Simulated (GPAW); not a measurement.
# Near-edge structure at the Al K edge of AlP (F-43m), part 2 of 3

Aim: the dependence of the Al K near-edge features of AlP (F-43m) on volume.

GPAW 26.7.0; X-ray absorption from dipole matrix elements to empty bands, plane-wave PAW LDA.

So far. Step 2 (Ground state of the crystal): The mesh shows a gap of 1.44 eV, so the hole is first treated in a charged cell, without the excited electron.

The database entry behind the starting cell differs from later determinations by our own check (0.1 to 0.3 % short, probably kX units), so it need not match the best structure at ambient conditions.

## (4) Spectrum with FCH, Al atom 2

The holes are 5.5 Å apart. In GPAW the data set carries the hole's charge, so charge=0 means a charged cell and charge=-1 a neutral one. The excited electron is left out and a uniform background balances the charge. After the field has converged, empty bands are computed with the density fixed and the dipole matrix elements are summed.

The absorber has 4 P at 2.36 Å (tetrahedral, site symmetry -43m).

xas.py

```python
import numpy as np
from ase import Atoms
from ase.parallel import parprint, paropen
from gpaw import GPAW, PW, FermiDirac, Mixer, MixerDif, setup_paths
from gpaw.test import gen
setup_paths.insert(0, '.')
gen('Al', name='fch1s', xcname='LDA', corehole=(1, 0, 1), write_xml=True)
from gpaw.mpi import world
world.barrier()

atoms = Atoms('P4Al4',
    cell=[[0, -5.451, 0],
     [-5.451, 0, 0],
     [0, 0, -5.451]],
    scaled_positions=[[0.25, 0.25, 0.25],
     [0.75, 0.25, 0.75],
     [0.25, 0.75, 0.75],
     [0.75, 0.75, 0.25],
     [0, 0, 0],
     [0.5, 0, 0.5],
     [0, 0.5, 0.5],
     [0.5, 0.5, 0]],
    pbc=True)
atoms.calc = calc = GPAW(legacy_gpaw=True, mode=PW(430, force_complex_dtype=True), xc='LDA', setups={4: 'fch1s'},
    kpts={'size': (3, 3, 3), 'gamma': True}, occupations=FermiDirac(0.02),
    charge=0, mixer=Mixer(0.1, 5, 50), maxiter=150,
    convergence={'density': 0.0001, 'eigenstates': 1e-6}, txt='scf.txt')
energy = atoms.get_potential_energy() + calc.get_reference_energy()
ef = calc.get_fermi_level()
out = dict(energy=energy, fermi=ef, forces=atoms.get_forces().tolist())
parprint(f'all-electron energy {energy:.4f} eV, Fermi level {ef:.4f} eV')
ev = np.array([[calc.get_eigenvalues(k, s) for k in range(len(calc.get_ibz_k_points()))] for s in range(calc.get_number_of_spins())])
out['homo'], out['lumo'], out['counts'] = ev[ev < ef].max(), ev[ev > ef].min(), sorted(set((ev < ef).sum((0, 2)).tolist()))
out['filled'] = (ev[:, 0] < ef).sum(1).tolist()

from ase.units import Ha
from gpaw.xas import dipole_matrix_elements
nb = int(calc.get_number_of_electrons() / 2) + 99
top, nb = nb, nb + 8 + nb // 12
nscf = calc.fixed_density(kpts={'size': (5, 5, 5), 'gamma': True}, nbands=nb,
    convergence={'bands': top, 'eigenstates': 5e-3}, maxiter=60, txt='nscf.txt')
cell = atoms.cell.array
ops = [cell.T @ U.T @ np.linalg.inv(cell.T) for U in nscf.wfs.kd.symmetry.op_scc]
filled = [16]  # bands filled in the ground state, by spin
E = np.arange(-6, 34, 0.1)
fwhm = np.interp(E, [4, 25], [0.9, 3.5])
Y, X, zero, highest = 0, 0, 1e9, 1e9
for spin in range(nscf.get_number_of_spins()):
    wfs = nscf.wfs
    mine = wfs.bd.get_slice()  # this rank's bands
    A = dipole_matrix_elements(wfs.setups[4])
    eps = np.zeros((wfs.kd.nibzkpts, nb))
    d = np.zeros((3, A.shape[1], wfs.kd.nibzkpts, nb), complex)
    for kpt in wfs.kpt_u:
        if kpt.s == spin and 4 in kpt.P_ani:
            eps[kpt.k, mine] = kpt.eps_n * Ha
            d[:, :, kpt.k, mine] = (kpt.weight * wfs.nspins / 2) ** 0.5 * np.inner(A, kpt.P_ani[4])
    world.sum(eps)
    world.sum(d)
    T = np.einsum('amkn,bmkn->abkn', d, d.conj()).real
    T = sum(np.einsum('ai,ijkn,bj->abkn', R, T, R) for R in ops) / len(ops)
    empty = np.ones_like(eps, bool) & (np.arange(nb) >= filled[spin])
    zero, highest = min(zero, eps[empty].min()), min(highest, eps[:, top - 1].min())
    lines = [(eps, T, empty)] if spin == 0 else lines + [(eps, T, empty)]
for eps, T, empty in lines:
    f = np.einsum('aakn->akn', T).reshape(3, -1)
    x = eps.ravel() - zero
    w = np.interp(x, E, fwhm) / 2.35482
    g = np.exp(-0.5 * ((E[:, None] - x) / w) ** 2) / (w * (2 * np.pi) ** 0.5)
    Y = Y + (f * empty.ravel()) @ g.T
    X = X + (f * ~empty.ravel()) @ g.T
out.update(E=E.round(2).tolist(), xas=Y.tolist(), xes=X.tolist(), zero=zero, valid=highest - zero, nk=len(eps), nb=nb)
for i in range(0, len(E), 10):
    parprint(f'{E[i]:7.2f}', *(f'{v:10.3e}' for v in Y[:, i]))
import json
with paropen('out.json', 'w') as f:
    json.dump(out, f)
```

Command:

```console
OMP_NUM_THREADS=1 mpirun -n 4 gpaw python xas.py
```

Numbers of over 12 decimals in the logs are rounded to 6 here.

The log of the run:

```text
Input parameters:
  convergence: {density: 0.0001,
                eigenstates: 1e-06}
  kpts: {gamma: True,
         size: (3, 3, 3)}
  maxiter: 150
  mixer: {backend: pulay,
          beta: 0.1,
          method: separate,
          nmaxold: 5,
          weight: 50}
  mode: {ecut: 430.0,
         force_complex_dtype: True,
         name: pw}
  occupations: {fixmagmom: False,
                name: fermi-dirac,
                width: 0.02}
  setups: {4: fch1s}

Initialize ...

[... PAW data sets ...]

Reference energy: -61831.069808  # eV

Spin-paired calculation

[... convergence settings ...]
Symmetries present (total): 24
  [... symmetry matrices ...]

27 k-points: 3 x 3 x 3 Monkhorst-Pack grid
4 k-points in the irreducible part of the Brillouin zone
       k-points in crystal coordinates                weights
   0:     0.00000000    0.00000000    0.00000000          1/27
   1:     0.33333333    0.00000000    0.00000000          6/27
   2:     0.33333333    0.33333333    0.00000000         12/27
   3:     0.33333333    0.33333333    0.33333333          8/27

Wave functions: Plane wave expansion
  Cutoff energy: 430.000 eV
  Number of coefficients (min, max): 3239, 3289
  Pulay-stress correction: 0.000000 eV/Ang^3 (de/decut=0.000000)
  Using FFTW library
  Wavefunction extrapolation:
    Improved wavefunction reuse through dual PAW basis

Occupation numbers: Fermi-Dirac:
  width: 0.0200  # eV

Eigensolver
   Davidson(niter=2)

Densities:
  Coarse grid: 27*27*27 grid
  Fine grid: 54*54*54 grid
  Total Charge: 1.000000

Density mixing:
  Method: separate
  Backend: pulay
  Linear mixing parameter: 0.1
  old densities: 5
  Width of damping distribution: 1.1
  Damping of long wavelength oscillations: 50

[... Hamiltonian set-up ...]
Number of atoms: 8
Number of atomic orbitals: 32
Number of bands in calculation: 24
Number of valence electrons: 32
Bands to converge: occupied

... initialized

Initializing position-dependent things.

Density initialized from atomic densities
Creating initial wave functions:
  24 bands from LCAO basis set

                    Al
           Al
                P
             Al
       P
                  Al
         P
              P

Atomic positions and initial magnetic moments

Positions:
   0 P     -1.362750   -1.362750   -1.362750    ( 0.0000,  0.0000,  0.0000)
   1 P     -1.362750   -4.088250   -4.088250    ( 0.0000,  0.0000,  0.0000)
   2 P     -4.088250   -1.362750   -4.088250    ( 0.0000,  0.0000,  0.0000)
   3 P     -4.088250   -4.088250   -1.362750    ( 0.0000,  0.0000,  0.0000)
   4 Al     0.000000    0.000000    0.000000    ( 0.0000,  0.0000,  0.0000)
   5 Al     0.000000   -2.725500   -2.725500    ( 0.0000,  0.0000,  0.0000)
   6 Al    -2.725500    0.000000   -2.725500    ( 0.0000,  0.0000,  0.0000)
   7 Al    -2.725500   -2.725500    0.000000    ( 0.0000,  0.0000,  0.0000)

Unit cell:
           periodic     x           y           z      points  spacing
  1. axis:    yes    0.000000   -5.451000    0.000000    27     0.2019
  2. axis:    yes   -5.451000    0.000000    0.000000    27     0.2019
  3. axis:    yes    0.000000    0.000000   -5.451000    27     0.2019

  Lengths:   5.451000   5.451000   5.451000
  Angles:   90.000000  90.000000  90.000000

Effective grid spacing dv^(1/3) = 0.2019

iter:   1   -61.776451
iter:   2   -60.838882   -1.65  -0.75
iter:   3   -59.845336   -1.23  -0.81
iter:   4   -59.783390   -2.37  -1.06
iter:   5   -59.750558   -2.45  -1.19
iter:   6   -59.753998   -2.50  -1.68
iter:   7   -59.733548   -2.60  -1.82
iter:   8   -59.725950   -3.80  -2.09
iter:   9   -59.727719c  -3.69  -2.50
iter:  10   -59.725892c  -4.68  -2.37
iter:  11   -59.726410c  -5.35  -2.66
iter:  12   -59.725510c  -4.36  -2.53
iter:  13   -59.725513c  -5.92  -3.12
iter:  14   -59.725483c  -5.79  -3.25
iter:  15   -59.725482c  -7.06c -3.96
iter:  16   -59.725482c  -8.02c -4.25c

Converged after 16 iterations.

Dipole moment: (-0.000000, -0.000000, -0.000000) |e|*Ang

Energy contributions relative to reference atoms: (reference = -61831.069808)

Kinetic:        +29.918401
Potential:      -41.991500
External:        +0.000000
XC:             -47.543500
Entropy (-ST):   -0.000000
Local:           -0.108884
SIC:             +0.000000
--------------------------
Free energy:    -59.725482
Extrapolated:   -59.725482

Showing only first 2 kpts
 Kpt  Band  Eigenvalues  Occupancy
  0    14      4.07457    2.00000
  0    15      4.07457    2.00000
  0    16      5.48398    0.00000
  0    17      5.55372    0.00000

  1    14      3.31051    2.00000
  1    15      3.31051    2.00000
  1    16      5.90579    0.00000
[...]
Fermi level: 4.56833

Gap: 1.409 eV
Transition (v -> c):
  (s=0, k=0, n=15, [0.00, 0.00, 0.00]) -> (s=0, k=0, n=16, [0.00, 0.00, 0.00])
No difference between direct/indirect transitions

Forces in eV/Ang:
  0 P     0.44346    0.44346    0.44346
  1 P     0.44346   -0.44346   -0.44346
  2 P    -0.44346    0.44346   -0.44346
  3 P    -0.44346   -0.44346    0.44346
  4 Al    0.00000   -0.00000    0.00000
  5 Al   -0.00000   -0.00000   -0.00000
  6 Al   -0.00000    0.00000    0.00000
  7 Al    0.00000   -0.00000   -0.00000
Scalar-relativistic atomic LDA calculation for Al (Aluminium, Z=13)
Core hole in 1s state (1s occupation: 1.0)
450 radial gridpoints.
|------------------------------------------------|
|------------------------------------------------|
[... the atom generator's iteration count ...]

Energy contributions:
-------------------------
Kinetic:     +183.893595
XC:           -14.209497
Potential:   -353.628519
-------------------------
Total:       -183.944421

state      eigenvalue         ekin         rmax
-----------------------------------------------
1s^1.0 :   -60.362648    82.057235        0.077
2s^2.0 :    -5.188665    12.296859        0.473
2p^6.0 :    -3.893101    12.072890        0.390
3s^2.0 :    -0.683483     1.740987        1.779
3p^1.0 :    -0.437761     1.323330        2.009
-----------------------------------------------
(units: Bohr and Hartree)

Generating PAW setup
Kinetic energy of the core from tauc = 179.402319
Cutoffs:
rc(s)=2.050
rc(p)=2.050
rc(d)=2.050
rc(vbar)=1.845
rc(comp)=2.050
rc(nct)=2.050

Kinetic energy of the core states: 179.088292
Charge: 1.0
Core electrons: 9.0
Valence electrons: 3.0
Pseudo-core charge: 0.169630
Shape function alpha=2.380
Pseudo-electron charge 3.431685
state    eigenvalue         norm
--------------------------------
3s(2) :    -0.683483     1.126964
*s    :     0.316517
3p(1) :    -0.437761     1.008127
*p    :     0.562239
*d    :     0.000000
--------------------------------

Diagonalizing with gridspacing h=0.050

state   all-electron     PAW
-------------------------------
3s:      -0.683483    -0.683641
3p:      -0.437761    -0.437937
*d:                   -0.137096
*f:                   -0.021062
-------------------------------
all-electron energy -61890.7953 eV, Fermi level 4.5683 eV
[...]
31.00  4.734e-06  4.734e-06  4.734e-06
  32.00  4.422e-06  4.422e-06  4.422e-06
  33.00  4.320e-06  4.320e-06  4.320e-06
```

Elapsed: 23 s, on 4 MPI ranks of Arm Neoverse V1, shared host; peak memory 0.23 GiB; 91 s of CPU time.

The Al K spectrum, Al atom 2, full core hole (charged cell) (energy from the lowest empty level; intensity scaled to a mean of 1 over the first 20 eV):

| E (eV) | intensity |
| --- | --- |
| -2.0 | 0.00 |
| -1.4 | 0.00 |
| -0.8 | 0.00 |
| -0.2 | 0.09 |
| 0.4 | 0.44 |
| 1.0 | 1.00 |
| 1.6 | 1.07 |
| 2.2 | 1.47 |
| 2.8 | 2.08 |
| 3.4 | 2.21 |
| 4.0 | 1.55 |
| 4.6 | 0.95 |
| 5.2 | 0.81 |
| 5.8 | 0.83 |
| 6.4 | 0.70 |
| 7.0 | 0.90 |
| 7.6 | 0.97 |
| 8.2 | 0.79 |
| 8.8 | 0.82 |
| 9.4 | 0.93 |
| 10.0 | 0.96 |
| 10.6 | 0.97 |
| 11.2 | 0.99 |
| 11.8 | 1.03 |
| 12.4 | 1.06 |
| 13.0 | 1.04 |
| 13.6 | 0.98 |
| 14.2 | 0.90 |
| 14.8 | 0.86 |
| 15.4 | 0.86 |
| 16.0 | 0.86 |
| 16.6 | 0.85 |
| 17.2 | 0.86 |
| 17.8 | 0.87 |
| 18.4 | 0.87 |
| 19.0 | 0.83 |
| 19.6 | 0.79 |
| 20.2 | 0.75 |
| 20.8 | 0.73 |
| 21.4 | 0.70 |
| 22.0 | 0.68 |
| 22.6 | 0.66 |
| 23.2 | 0.66 |
| 23.8 | 0.67 |
| 24.4 | 0.70 |
| 25.0 | 0.72 |
| 25.6 | 0.74 |
| 26.2 | 0.74 |
| 26.8 | 0.74 |
| 27.4 | 0.73 |
| 28.0 | 0.73 |
| 28.6 | 0.72 |
| 29.2 | 0.70 |

Main maxima below 24 eV (height): 3.2 eV (2.28), 5.6 eV (0.86), 7.4 eV (0.99) and 12.6 eV (1.06). A K edge sees empty p states on the absorber.

The hole costs E(hole) − E(ground) = 1558.83 eV, and the lowest empty level of the hole cell on the spectrum's mesh lies at 5.48 eV, which puts the zero at 1564.31 eV. One term is added: -13.88 eV, since the hole is spin-paired here and a spin-polarised one costs that much less in the free atom (computed apart). The photon energy is then 1550.43 eV. The tabulated edge of the element is 1559 eV. The functional and the charged cell's background leave an error in such absolute values: in the free atom LDA prices this hole 7.2 eV below PBE (computed apart), and PBE is itself good to a few eV.

## (5) Reference energy of the supercell

The cell changes for the next run, so it gets a reference energy of its own.

The cell differs from the one that the last finished run ended in (a 5.451 → 5.340 Å, b 5.451 → 5.340 Å, c 5.451 → 5.340 Å).

scf.py

```python
import numpy as np
from ase import Atoms
from ase.parallel import parprint, paropen
from gpaw import GPAW, PW, FermiDirac, Mixer, MixerDif, setup_paths
from gpaw.test import gen
setup_paths.insert(0, '.')
gen('Al', name='nch1s', xcname='LDA', corehole=(1, 0, 0), write_xml=True)
from gpaw.mpi import world
world.barrier()

atoms = Atoms('P4Al4',
    cell=[[0, -5.33972388, 0],
     [-5.33972388, 0, 0],
     [0, 0, -5.33972388]],
    scaled_positions=[[0.25, 0.25, 0.25],
     [0.75, 0.25, 0.75],
     [0.25, 0.75, 0.75],
     [0.75, 0.75, 0.25],
     [0, 0, 0],
     [0.5, 0, 0.5],
     [0, 0.5, 0.5],
     [0.5, 0.5, 0]],
    pbc=True)
atoms.calc = calc = GPAW(legacy_gpaw=True, mode=PW(430, force_complex_dtype=True), xc='LDA', setups={4: 'nch1s'},
    kpts={'size': (3, 3, 3), 'gamma': True}, occupations=FermiDirac(0.02),
    charge=0, mixer=Mixer(0.1, 5, 50), maxiter=150,
    convergence={'density': 0.0001, 'eigenstates': 1e-6}, txt='scf.txt')
energy = atoms.get_potential_energy() + calc.get_reference_energy()
ef = calc.get_fermi_level()
out = dict(energy=energy, fermi=ef, forces=atoms.get_forces().tolist())
parprint(f'all-electron energy {energy:.4f} eV, Fermi level {ef:.4f} eV')
ev = np.array([[calc.get_eigenvalues(k, s) for k in range(len(calc.get_ibz_k_points()))] for s in range(calc.get_number_of_spins())])
out['homo'], out['lumo'], out['counts'] = ev[ev < ef].max(), ev[ev > ef].min(), sorted(set((ev < ef).sum((0, 2)).tolist()))
out['filled'] = (ev[:, 0] < ef).sum(1).tolist()
import json
with paropen('out.json', 'w') as f:
    json.dump(out, f)
```

Command:

```console
OMP_NUM_THREADS=1 mpirun -n 4 gpaw python scf.py
```

The log of the run:

```text
Input parameters:
  convergence: {density: 0.0001,
                eigenstates: 1e-06}
  kpts: {gamma: True,
         size: (3, 3, 3)}
  maxiter: 150
  mixer: {backend: pulay,
          beta: 0.1,
          method: separate,
          nmaxold: 5,
          weight: 50}
  mode: {ecut: 430.0,
         force_complex_dtype: True,
         name: pw}
  occupations: {fixmagmom: False,
                name: fermi-dirac,
[...]
--------------------------------
3s(2) :    -0.287726     1.053448
*s    :     0.712274
3p(1) :    -0.102289     0.999482
*p    :     0.897711
*d    :     0.000000
--------------------------------

Diagonalizing with gridspacing h=0.050

state   all-electron     PAW
-------------------------------
3s:      -0.287726    -0.287811
3p:      -0.102289    -0.102345
*d:                    0.027274
*f:                    0.064816
-------------------------------
all-electron energy -63449.4837 eV, Fermi level 5.1888 eV
[key lines of the parts left out:]
Converged after 12 iterations.
Dipole moment: (0.000000, 0.000000, 0.000000) |e|*Ang
Free energy:    -45.375210
Fermi level: 5.18881
```

It took 4.6 s on 4 MPI ranks; peak memory 0.2 GiB; 18 s of CPU time.

Reference energy: -63449.484 eV with the cores included.

## (6) Spectrum with FCH, Al atom 2

Shorter bonds are expected to push antibonding states and scattering resonances up, and longer ones down; the cell is scaled to test that.

Changed against the first core-hole run: volume scale from 1 to 0.94.

xas.py: that of step 4 with these lines changed.

```diff
@@ -11,5 +11,5 @@
 atoms = Atoms('P4Al4',
-    cell=[[0, -5.451, 0],
-     [-5.451, 0, 0],
-     [0, 0, -5.451]],
+    cell=[[0, -5.33972388, 0],
+     [-5.33972388, 0, 0],
+     [0, 0, -5.33972388]],
     scaled_positions=[[0.25, 0.25, 0.25],
@@ -37,3 +37,3 @@
 from gpaw.xas import dipole_matrix_elements
-nb = int(calc.get_number_of_electrons() / 2) + 99
+nb = int(calc.get_number_of_electrons() / 2) + 94
 top, nb = nb, nb + 8 + nb // 12
```

Command:

```console
OMP_NUM_THREADS=1 mpirun -n 4 gpaw python xas.py
```

The log of the run:

```text
Input parameters:
  convergence: {density: 0.0001,
                eigenstates: 1e-06}
  kpts: {gamma: True,
         size: (3, 3, 3)}
  maxiter: 150
  mixer: {backend: pulay,
          beta: 0.1,
          method: separate,
          nmaxold: 5,
          weight: 50}
  mode: {ecut: 430.0,
         force_complex_dtype: True,
         name: pw}
  occupations: {fixmagmom: False,
                name: fermi-dirac,
[...]
*p    :     0.562239
*d    :     0.000000
--------------------------------

Diagonalizing with gridspacing h=0.050

state   all-electron     PAW
-------------------------------
3s:      -0.683483    -0.683641
3p:      -0.437761    -0.437937
*d:                   -0.137096
*f:                   -0.021062
-------------------------------
all-electron energy -61891.4042 eV, Fermi level 5.1352 eV
[...]
32.00  4.821e-06  4.821e-06  4.821e-06
  33.00  4.396e-06  4.396e-06  4.396e-06
[key lines of the parts left out:]
Converged after 16 iterations.
Dipole moment: (0.000000, 0.000000, 0.000000) |e|*Ang
Free energy:    -60.334388
Fermi level: 5.13515
```

Elapsed: 22 s, on 4 MPI ranks; peak memory 0.23 GiB.

| E (eV) | first run | this run |
| --- | --- | --- |
| -2.0 | 0.00 | 0.00 |
| -1.0 | 0.00 | 0.00 |
| 0.0 | 0.17 | 0.14 |
| 1.0 | 1.00 | 0.89 |
| 2.0 | 1.31 | 1.14 |
| 3.0 | 2.24 | 1.95 |
| 4.0 | 1.55 | 1.72 |
| 5.0 | 0.79 | 0.83 |
| 6.0 | 0.77 | 0.82 |
| 7.0 | 0.90 | 0.71 |
| 8.0 | 0.84 | 0.98 |
| 9.0 | 0.87 | 0.79 |
| 10.0 | 0.96 | 0.95 |
| 11.0 | 0.98 | 0.96 |
| 12.0 | 1.04 | 1.00 |
| 13.0 | 1.04 | 1.06 |
| 14.0 | 0.92 | 1.05 |
| 15.0 | 0.86 | 0.95 |
| 16.0 | 0.86 | 0.92 |
| 17.0 | 0.86 | 0.91 |
| 18.0 | 0.87 | 0.90 |
| 19.0 | 0.83 | 0.90 |
| 20.0 | 0.76 | 0.84 |
| 21.0 | 0.72 | 0.77 |
| 22.0 | 0.68 | 0.72 |
| 23.0 | 0.66 | 0.67 |
| 24.0 | 0.68 | 0.65 |
| 25.0 | 0.72 | 0.68 |
| 26.0 | 0.74 | 0.74 |
| 27.0 | 0.74 | 0.77 |
| 28.0 | 0.73 | 0.76 |
| 29.0 | 0.71 | 0.75 |

Against the first run the r.m.s. difference is 9 %. The highest intensity below 16 eV goes from 3.2 eV (2.28) to 3.4 eV (2.13).

The photon energy of the zero moves by -0.22 eV.

## (7) Supercell without a hole, the energy reference

The cell changes for the next run, so it gets a reference energy of its own.

The cell differs from the one that the last finished run ended in (a 5.340 → 5.396 Å, b 5.340 → 5.396 Å, c 5.340 → 5.396 Å).

scf.py: that of step 5 with these lines changed.

```diff
@@ -11,5 +11,5 @@
 atoms = Atoms('P4Al4',
-    cell=[[0, -5.33972388, 0],
-     [-5.33972388, 0, 0],
-     [0, 0, -5.33972388]],
+    cell=[[0, -5.39593563, 0],
+     [-5.39593563, 0, 0],
+     [0, 0, -5.39593563]],
     scaled_positions=[[0.25, 0.25, 0.25],
```

Command:

```console
OMP_NUM_THREADS=1 mpirun -n 4 gpaw python scf.py
```

The log of the run:

```text
Input parameters:
  convergence: {density: 0.0001,
                eigenstates: 1e-06}
  kpts: {gamma: True,
         size: (3, 3, 3)}
  maxiter: 150
  mixer: {backend: pulay,
          beta: 0.1,
          method: separate,
          nmaxold: 5,
          weight: 50}
  mode: {ecut: 430.0,
         force_complex_dtype: True,
         name: pw}
  occupations: {fixmagmom: False,
                name: fermi-dirac,
[...]
--------------------------------
3s(2) :    -0.287726     1.053448
*s    :     0.712274
3p(1) :    -0.102289     0.999482
*p    :     0.897711
*d    :     0.000000
--------------------------------

Diagonalizing with gridspacing h=0.050

state   all-electron     PAW
-------------------------------
3s:      -0.287726    -0.287811
3p:      -0.102289    -0.102345
*d:                    0.027274
*f:                    0.064816
-------------------------------
all-electron energy -63449.6002 eV, Fermi level 4.9017 eV
[key lines of the parts left out:]
Converged after 12 iterations.
Dipole moment: (0.000000, 0.000000, 0.000000) |e|*Ang
Free energy:    -45.491752
Fermi level: 4.90169
```

The job ended after 4.6 s (4 MPI ranks; peak memory 0.2 GiB).

Reference energy: -63449.600 eV with the cores included.

(Part 2 of 3 ends here.)

[Banner, clock and machine lines of the logs are left out without a mark of their own.]

[Logs are printed without paths, hosts, clocks, repeated set-up lines and the standing remarks that a program may print on its own settings, such as how far it seeks lower states.]

[Hosts, paths, dates, database ids (printed as entryN), source tags and the programs' standing remarks are cut or masked in the printed files.]

[Lists of maxima count a maximum above −3 eV only where it reaches 4 % of the highest in the window and stands out from its surroundings by 2 % of it (1.5 % where it reaches 55 %); shoulders and weaker maxima are passed over, and of the rest the first, up to two pre-edge ones and the few strongest are named.]
